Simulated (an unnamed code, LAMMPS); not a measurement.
**Liquid (K,Li)2CO3 at 1100 K (102 atoms) in motion**

Wanted: a short trajectory of liquid (K,Li)2CO3 at 1100 K (102 atoms) with its pair distributions.

Main program and level: unnamed code; Kohn-Sham DFT, PBE, PAW (set soft_2), plane waves.

## Step 1: Set-up

The cell holds 102 atoms: 17 C, 51 O, 13 K and 21 Li. Its edges and angles: a = 11.454 Å, b = 11.454 Å, c = 11.454 Å, α = 90.0°, β = 90.0°, γ = 90.0°. 13 K+, 21 Li+, 17 CO3 2- placed at random, at 1.85 g/cm³; overlaps pushed apart, then 10 ps at 1500 K with harmonic planar carbonate ions with charges +1 on C and -1 on O; Joung-Cheatham ions (J. Phys. Chem. B 112, 9020 (2008)); charges of ions scaled by 0.8. Snapshot after 20 ps at 1100 K and fixed volume.

What the set-up can't give: The starting topology of bonds comes from the classical model, and needn't be the one that DFT or experiment would give. Sampling is at Γ alone, for a cell whose shortest periodic width is 11 Å.

## Step 2: Making the structure

A classical potential supplies the starting structure, since it reaches far longer times than DFT.

This step: classical MD, harmonic planar carbonate ions with charges +1 on C and -1 on O; Joung-Cheatham ions (J. Phys. Chem. B 112, 9020 (2008)); charges of ions scaled by 0.8 (LAMMPS 22 Jul 2025 - Update 4).

File in.lmp:

```
# liquid (K,Li)2CO3
units real
atom_style full
boundary p p p
bond_style harmonic
angle_style harmonic
dihedral_style opls
improper_style harmonic
special_bonds lj 0 0 0.5 coul 0 0 0.75
read_data data.lmp
neigh_modify delay 0 every 1 check yes one 4000
comm_modify cutoff 12.0
timestep 0.5
thermo_style custom step time temp pe press density
thermo_modify norm yes
# push overlapping molecules apart
pair_style soft 2.6
pair_coeff * * 0.0
variable a equal ramp(1,60)
fix ad all adapt 1 pair soft a * * v_a
velocity all create 1500 395203 mom yes dist gaussian
fix lim all nve/limit 0.03
fix lan all langevin 1500 1500 50 395204 zero yes
thermo 1000
run 3000 post no
unfix ad
pair_style lj/cut/coul/long 9.0
pair_modify mix arithmetic tail yes
pair_coeff 1 1 0.0860 3.4000   # C
pair_coeff 2 2 0.1553 3.1660   # O
pair_coeff 3 3 0.4297 2.8384   # K
pair_coeff 4 4 0.3367 1.4094   # Li
kspace_style pppm 1.0e-4
thermo 100
# [... 16 lines left out ...]
compute msd all msd com yes
thermo 5000
fix md all nvt temp 1100 1100 100
run 20000 post no
print "== T1100: mean square displacement over the hold $(c_msd[4]:%.2f) A^2"
unfix md
uncompute msd
write_dump all custom T1100.dump id type xs ys zs modify sort id
```

On the command line:

```bash
$ lmp -in in.lmp -log none -nocite
```

Numbers of over 12 decimals in the logs are rounded to 6 here.

The log of the run:

```text
LAMMPS (22 Jul 2025 - Update 4)
Reading data file ...
  orthogonal box = (0 0 0) to (11.45401 11.45401 11.45401)
  102 atoms
  orthogonal box = (0 0 0) to (11.45401 11.45401 11.45401)
  51 bonds
  51 angles
  17 impropers
   Step          Time           Temp          PotEng         Press         Density
         0   0              1500           0.06253906     14873.703      1.8500002
      1000   500            1645.9905      3.4664079      47473.725      1.8500002
      2000   1000           1363.9799      2.9007907      44489.957      1.8500002
      3000   1500           1242.7098      2.2563338      47283.273      1.8500002
[... 28 lines left out ...]
   Step          Time           Temp          PotEng         Press         Density
[... 4 lines left out ...]
   Step          Time           Temp          PotEng         Press         Density
[... 2 lines left out ...]
     25000   24000          1381.332      -54.429705     -349.90406      1.8500002
     30000   29000          1094.3584     -55.415458      12188.67       1.8500002
     35000   34000          1038.4469     -54.603453      7643.521       1.8500002
     37000   36000          1183.7956     -55.173844      208.82159      1.8500002
== T1100: mean square displacement over the hold 22.82 A^2
```

The input also reads data.lmp (atoms, bonds and types; not printed here).

## Step 3: Single point at the start

A single point comes first, to see the forces before anything moves.

File input.yaml:

```yaml
crystal:
  lattice:
    - [11.45401, 0.0, 0.0]
    - [0.0, 11.45401, 0.0]
    - [0.0, 0.0, 11.45401]
  atoms:
    - { symbol: C, position: [0.67497, 0.189, 0.61096] }
    - { symbol: O, position: [0.65951, 0.16293, 0.71824] }
    - { symbol: O, position: [0.59459, 0.17723, 0.5325] }
    - { symbol: O, position: [0.75285, 0.26573, 0.58637] }
    - { symbol: C, position: [0.17248, 0.48146, 0.17192] }
    - { symbol: O, position: [0.23062, 0.43652, 0.08719] }
    - { symbol: O, position: [0.2325, 0.55338, 0.23408] }
    - { symbol: O, position: [0.06571, 0.49485, 0.16659] }
    - { symbol: C, position: [0.94486, 0.70639, 0.52348] }
    - { symbol: O, position: [0.05269, 0.68125, 0.48114] }
    - { symbol: O, position: [0.96141, 0.74641, 0.62226] }
    - { symbol: O, position: [0.85657, 0.63373, 0.51721] }
    - { symbol: C, position: [0.4609, 0.72182, 0.05345] }
    - { symbol: O, position: [0.43188, 0.63274, 0.10657] }
    - { symbol: O, position: [0.37971, 0.80417, 0.04566] }
    - { symbol: O, position: [0.56152, 0.72963, 0.99163] }
    - { symbol: C, position: [0.82125, 0.49828, 0.87097] }
    - { symbol: O, position: [0.87381, 0.4408, 0.78983] }
    - { symbol: O, position: [0.74877, 0.57577, 0.83857] }
    - { symbol: O, position: [0.86067, 0.49549, 0.98191] }
    - { symbol: C, position: [0.57839, 0.10925, 0.20857] }
    - { symbol: O, position: [0.57567, 0.00724, 0.17307] }
    - { symbol: O, position: [0.48219, 0.14543, 0.23058] }
    - { symbol: O, position: [0.67058, 0.14512, 0.26285] }
    - { symbol: C, position: [0.93017, 0.3042, 0.26952] }
    - { symbol: O, position: [0.91768, 0.29247, 0.37758] }
    - { symbol: O, position: [0.84903, 0.36425, 0.21849] }
    - { symbol: O, position: [0.00542, 0.23655, 0.21635] }
    - { symbol: C, position: [0.91537, 0.75622, 0.17015] }
    - { symbol: O, position: [0.0087, 0.73596, 0.11534] }
    - { symbol: O, position: [0.83516, 0.80166, 0.11492] }
    - { symbol: O, position: [0.89308, 0.6872, 0.24999] }
    - { symbol: C, position: [0.22738, 0.89323, 0.62215] }
    - { symbol: O, position: [0.24205, 0.80386, 0.54942] }
    - { symbol: O, position: [0.17648, 0.86649, 0.71204] }
    - { symbol: O, position: [0.3298, 0.9475, 0.63245] }
    - { symbol: C, position: [0.13614, 0.11801, 0.52986] }
    - { symbol: O, position: [0.19273, 0.16675, 0.4491] }
    - { symbol: O, position: [0.14932, 0.179, 0.61973] }
    - { symbol: O, position: [0.06726, 0.03895, 0.50779] }
    - { symbol: C, position: [0.56955, 0.50067, 0.4448] }
    - { symbol: O, position: [0.51816, 0.57719, 0.39097] }
    - { symbol: O, position: [0.52806, 0.46501, 0.54992] }
    - { symbol: O, position: [0.65444, 0.4369, 0.39901] }
    - { symbol: C, position: [0.15963, 0.90288, 0.25922] }
    - { symbol: O, position: [0.20069, 0.80647, 0.28584] }
    - { symbol: O, position: [0.05732, 0.94068, 0.30978] }
    - { symbol: O, position: [0.21774, 0.95554, 0.19422] }
    - { symbol: C, position: [0.35616, 0.07947, 0.87462] }
    - { symbol: O, position: [0.40345, 0.14058, 0.95396] }
    - { symbol: O, position: [0.38387, 0.1198, 0.77652] }
    - { symbol: O, position: [0.29435, 0.98646, 0.88276] }
    - { symbol: C, position: [0.64811, 0.83679, 0.72087] }
    - { symbol: O, position: [0.72613, 0.8357, 0.79388] }
    - { symbol: O, position: [0.57131, 0.91571, 0.74453] }
    - { symbol: O, position: [0.65752, 0.79011, 0.6248] }
    - { symbol: C, position: [0.99501, 0.09895, 0.92199] }
    - { symbol: O, position: [0.93572, 0.18731, 0.95264] }
    - { symbol: O, position: [0.98723, 0.08133, 0.82069] }
    - { symbol: O, position: [0.03999, 0.0456, 0.00112] }
    - { symbol: C, position: [0.29444, 0.54901, 0.77289] }
    - { symbol: O, position: [0.33499, 0.64692, 0.78674] }
    - { symbol: O, position: [0.33875, 0.46206, 0.80386] }
    - { symbol: O, position: [0.22452, 0.52368, 0.69404] }
    - { symbol: C, position: [0.60615, 0.34783, 0.96991] }
    - { symbol: O, position: [0.65903, 0.2543, 0.97742] }
    - { symbol: O, position: [0.58648, 0.36616, 0.85715] }
    - { symbol: O, position: [0.55533, 0.38653, 0.05738] }
    - { symbol: K, position: [0.67772, 0.77477, 0.36308] }
    - { symbol: K, position: [0.69653, 0.02935, 0.93446] }
    - { symbol: K, position: [0.53711, 0.58407, 0.80188] }
    - { symbol: K, position: [0.18771, 0.28955, 0.9284] }
    - { symbol: K, position: [0.37762, 0.97513, 0.37882] }
    - { symbol: K, position: [0.32848, 0.323, 0.59865] }
    - { symbol: K, position: [0.85593, 0.9815, 0.64322] }
    - { symbol: K, position: [0.05186, 0.35693, 0.53665] }
    - { symbol: K, position: [0.42163, 0.67218, 0.57842] }
    - { symbol: K, position: [0.24127, 0.18932, 0.21709] }
    [... 18 atom lines left out ...]
    - { symbol: Li, position: [0.28976, 0.70683, 0.18761] }
    - { symbol: Li, position: [0.95357, 0.33342, 0.07605] }
    - { symbol: Li, position: [0.30625, 0.82551, 0.80196] }
    - { symbol: Li, position: [0.19123, 0.92702, 0.03185] }
    - { symbol: Li, position: [0.78554, 0.6726, 0.68525] }
    - { symbol: Li, position: [0.55296, 0.2043, 0.82897] }
kpoints:
  mp_grid: { grid: [1, 1, 1] }
hamiltonian:
  xc: pbe
scf:
  occupations: { method: fermi_dirac, width: 0.025 }
output:
  forces: true
```

On the command line:

```bash
$ dft run input.yaml --threads 4 --pin off --max-ram 8192MiB --backend cpu --events-out ev --progress --plain --runs-dir out
```

The log of the run:

```text
Engine: dft, aarch64-unknown-linux-gnu
Pseudopotentials: kind: paw
Pseudopotential: C, paw, valence charge 4, recommended cutoff 420 eV (normal), C.paw
Pseudopotential: O, paw, valence charge 6, recommended cutoff 420 eV (normal), O.paw
Pseudopotential: K, paw, valence charge 9, recommended cutoff 420 eV (normal), K.paw
Pseudopotential: Li, paw, valence charge 3, recommended cutoff 420 eV (normal), Li.paw
[... 5 lines on functional and potentials left out ...]
Crystal: 102 atoms, lattice volume = 1502.701 Å³
Basis set: ecut = 420 eV, 29423 PW (Γ), exchange–correlation on 160×160×160 points (8 copies of the dense FFT grid, shifted against one another)
Bands: 379, of which v1, the nominal top of the filled ones, is band 277 counted from 1 (276 counted from 0)
Symmetry: 1 space group operations
Space group: P1 (ITA 1), of the structure as read, at distance tolerance 1.1e-4 Å
k-points: 1
[... 9 lines on functional and potentials left out ...]
Initial density: superposition of atomic densities (neutral atoms: chi_scale 0, normalization atom), corrected by the library's trained network
Initial wavefunctions: pseudopotential atomic-orbital guess
Functional: x = pbe(κ = 0.804, μ = 0.219515), c = pbe(β = 0.066725)
SCF iter   1: F=—  HF=-57527.922076 eV  |F-HF|=—  |Δ(HF+E_count)|=         —  Δρ=2.97e-3  dr2=2.62e-1  ethr=1.77e-3  ⟨swp⟩=6.0  Hψ=1633  notcnv=0  defer=51
preconditioner: auto → Resta (q_TF=auto, 2.310 Å⁻¹)  ε∞=2.9  [insulator: Δε(μ)=2.279 eV  Ē_g=15.399 eV  σ=0.025 eV  W_gap=1.00  n_scr=304 (ndim 8)  ℏωp=21.1 eV  f_vac=0.206  D(μ)=0.00/eV (n_scr^D=0)  ε∞_Penn≈2.9]
SCF iter   2: F=—  HF=-57527.878823 eV  |F-HF|=—  |Δ(HF+E_count)|=   4.33e-2  Δρ=1.54e-3  dr2=6.84e-2  ethr=4.73e-5  ⟨swp⟩=2.0  Hψ=592  notcnv=0  defer=98
SCF iter   3: F=—  HF=-57527.878576 eV  |F-HF|=—  |Δ(HF+E_count)|=   2.47e-4  Δρ=8.57e-4  dr2=2.19e-2  ethr=1.24e-5  ⟨swp⟩=2.0  Hψ=485  notcnv=0  defer=40
automatic band count: iteration 3 solves 321 bands in place of 379: the levels show a gap, and the empty bands left out lie too high to hold charge; the band table lists the bands solved (type scf.n_extra_bands for more)
SCF iter   4: F=—  HF=-57527.876160 eV  |F-HF|=—  |Δ(HF+E_count)|=   2.42e-3  Δρ=3.78e-4  dr2=2.92e-3  ethr=3.95e-6  ⟨swp⟩=2.0  Hψ=509  notcnv=0  defer=40
SCF iter   5: F=—  HF=-57527.876141 eV  |F-HF|=—  |Δ(HF+E_count)|=   1.90e-5  Δρ=1.79e-4  dr2=4.35e-4  ethr=5.28e-7  ⟨swp⟩=2.0  Hψ=591  notcnv=0  defer=40
SCF iter   6: F=—  HF=-57527.876250 eV  |F-HF|=—  |Δ(HF+E_count)|=   1.10e-4  Δρ=7.12e-5  dr2=7.18e-5  ethr=7.85e-8  ⟨swp⟩=2.0  Hψ=525  notcnv=0  defer=40
SCF iter   7: F=—  HF=-57527.876297 eV  |F-HF|=—  |Δ(HF+E_count)|=   4.62e-5  Δρ=2.61e-5  dr2=1.01e-5  ethr=1.30e-8  ⟨swp⟩=2.0  Hψ=556  notcnv=0  defer=40
SCF iter   8: F=—  HF=-57527.876298 eV  |F-HF|=—  |Δ(HF+E_count)|=   1.73e-6  Δρ=1.32e-5  dr2=2.46e-6  ethr=1.82e-9  ⟨swp⟩=3.0  Hψ=536  notcnv=0  defer=40
SCF iter   9: F=—  HF=-57527.876299 eV  |F-HF|=—  |Δ(HF+E_count)|=   5.63e-7  Δρ=3.64e-6  dr2=2.22e-7  ethr=4.45e-10  ⟨swp⟩=2.0  Hψ=511  notcnv=0  defer=40
SCF iter  10: F=-57527.876299 eV  HF=-57527.876299 eV  |F-HF|=2.24e-8  |Δ(HF+E_count)|=   1.36e-7  Δρ=2.14e-6  dr2=6.46e-8  ethr=1.81e-11  ⟨swp⟩=4.0  Hψ=1010  notcnv=0
SCF 1 converged in 10 iterations: F = -57527.876299 eV  dr2 = 6.46e-8
  greatest PAW one-centre occupation: 1.000 electrons in one spin orbital (limit 2), on the Li atom at site 101 (counted from 0), in its partial waves of l = 0
SCF converged after 10 iterations
Free energy (F): -57527.876299 eV
Harris-Foulkes:  -57527.876299 eV  (|F-HF|=2.24e-8)
Internal energy: -57527.876299 eV  (E = F + TS)
E sigma→0 (E₀):  -57527.876299 eV
Fermi energy:    3.855555 eV
--- Per-component energies (eV) ---
  E_band       = -5507.282063
  E_kinetic    = 14355.455220
  E_local      = -43684.901534  (includes V_loc(G=0)·N_el)
  E_nonlocal   = 2405.331312
  E_hartree    = 16143.960924
  E_xc         = -6572.095010
  E_vxc        = -8257.017862  (∫ρ·V_xc dr)
  E_paw        = -20385.071019  (= ΣΔE_a)
  E_vpaw       = -2614.194354  (= ΣTr[D̂ρ^β])
  E_aug_tail   = 0.127829  (compensation charges beyond the density's cutoff)
  E_ewald      = -19790.684021
  E_smearing   = -0.000000  (= −TS)
  E_closure    = 0.000000  (closes the sum)
  Σ components = -57527.876299   (vs F -57527.876299, Δ=0.00e0)
--- Forces (eV/Å), atoms counted from 1 ---
  atom   1  C     -2.33263764     2.54699959    -0.79478961
  atom   2  O      0.52212654    -1.59651995     1.15260346
  atom   3  O     -0.42359430    -2.03173330    -0.14515240
  atom   4  O      2.52075988     0.08845134    -0.18898852
  atom   5  C      3.16938784     3.78286168    -2.12866119
  atom   6  O      0.85601098    -3.06226124    -1.07987701
  atom   7  O      0.13256425    -0.14520350     2.76663085
  atom   8  O     -4.03101318    -1.38682712     0.61435939
  atom   9  C      3.29902593    -6.68608002     1.42487318
  atom  10  O     -1.75951237     0.13990116    -3.77418456
  atom  11  O     -1.49183463     4.74425765     4.53586129
  atom  12  O     -1.32717743     0.46134306    -2.69500525
  atom  13  C      1.28859169     1.23366258    -3.25142806
  atom  14  O     -0.20313350    -2.58147758     1.40140138
[...]
atom 101  Li     0.33702569     0.11116902    -0.23987890
  atom 102  Li    -0.79413705     0.31458752     0.56503376
  max |Σ_I F_I| component: 2.01e-4 eV/Å
```

Elapsed: 11 s, on 4 threads of Arm Neoverse V2, shared host; peak memory 1.9 GiB; 43 s of CPU time.

Numbers from this run:

```
free energy            : -57527.8763 eV
free energy per atom   : -563.9988 eV/atom
SCF cycles             : 10
r.m.s. force component : 2.444 eV/Å
longest force          : 12.57 eV/Å
Fermi energy           : 3.856 eV
```

The r.m.s. force component of 2.4 eV/Å sets the starting point.

Neighbours are counted within 2.58 Å (O-Li), 1.73 Å (O-C), 3.52 Å (O-K).

Length of the force by element and coordination:

| element | coordination | atoms | mean length of the force (eV/Å) | spread | least | most |
| --- | --- | --- | --- | --- | --- | --- |
| C | all | 17 | 4.83 | 1.99 | 1.40 | 9.68 |
| K | all | 13 | 0.521 | 0.256 | 0.0347 | 1.10 |
| K | 4 | 1 | 1.10 | 0 | 1.10 | 1.10 |
| K | 5 | 2 | 0.452 | 0.0388 | 0.413 | 0.491 |
| K | 6 | 4 | 0.479 | 0.217 | 0.182 | 0.776 |
| K | 7 | 5 | 0.435 | 0.224 | 0.0347 | 0.687 |
| K | 8 | 1 | 0.684 | 0 | 0.684 | 0.684 |
| Li | all | 21 | 0.661 | 0.291 | 0.144 | 1.12 |
| Li | 3 | 4 | 0.511 | 0.284 | 0.163 | 0.861 |
| Li | 4 | 8 | 0.612 | 0.185 | 0.425 | 0.956 |
| Li | 5 | 8 | 0.749 | 0.342 | 0.144 | 1.12 |
| Li | 6 | 1 | 0.944 | 0 | 0.944 | 0.944 |
| O | all | 51 | 4.42 | 2.63 | 0.72 | 12.6 |
| O | 2 | 1 | 1.81 | 0 | 1.81 | 1.81 |
| O | 3 | 6 | 2.07 | 0.586 | 1.16 | 2.86 |
| O | 4 | 25 | 4.36 | 2.49 | 0.72 | 11.0 |
| O | 5 | 12 | 5.74 | 3.00 | 0.923 | 12.6 |
| O | 6 | 7 | 4.75 | 1.94 | 0.917 | 7.34 |

[end of part 1 of 3]

[Logs are printed without paths, hosts, clocks, repeated set-up lines and the standing remarks that a program may print on its own settings, such as how far it seeks lower states.]

[Hosts, paths, dates, database ids (printed as entryN), source tags and the programs' standing remarks are cut or masked in the printed files.]
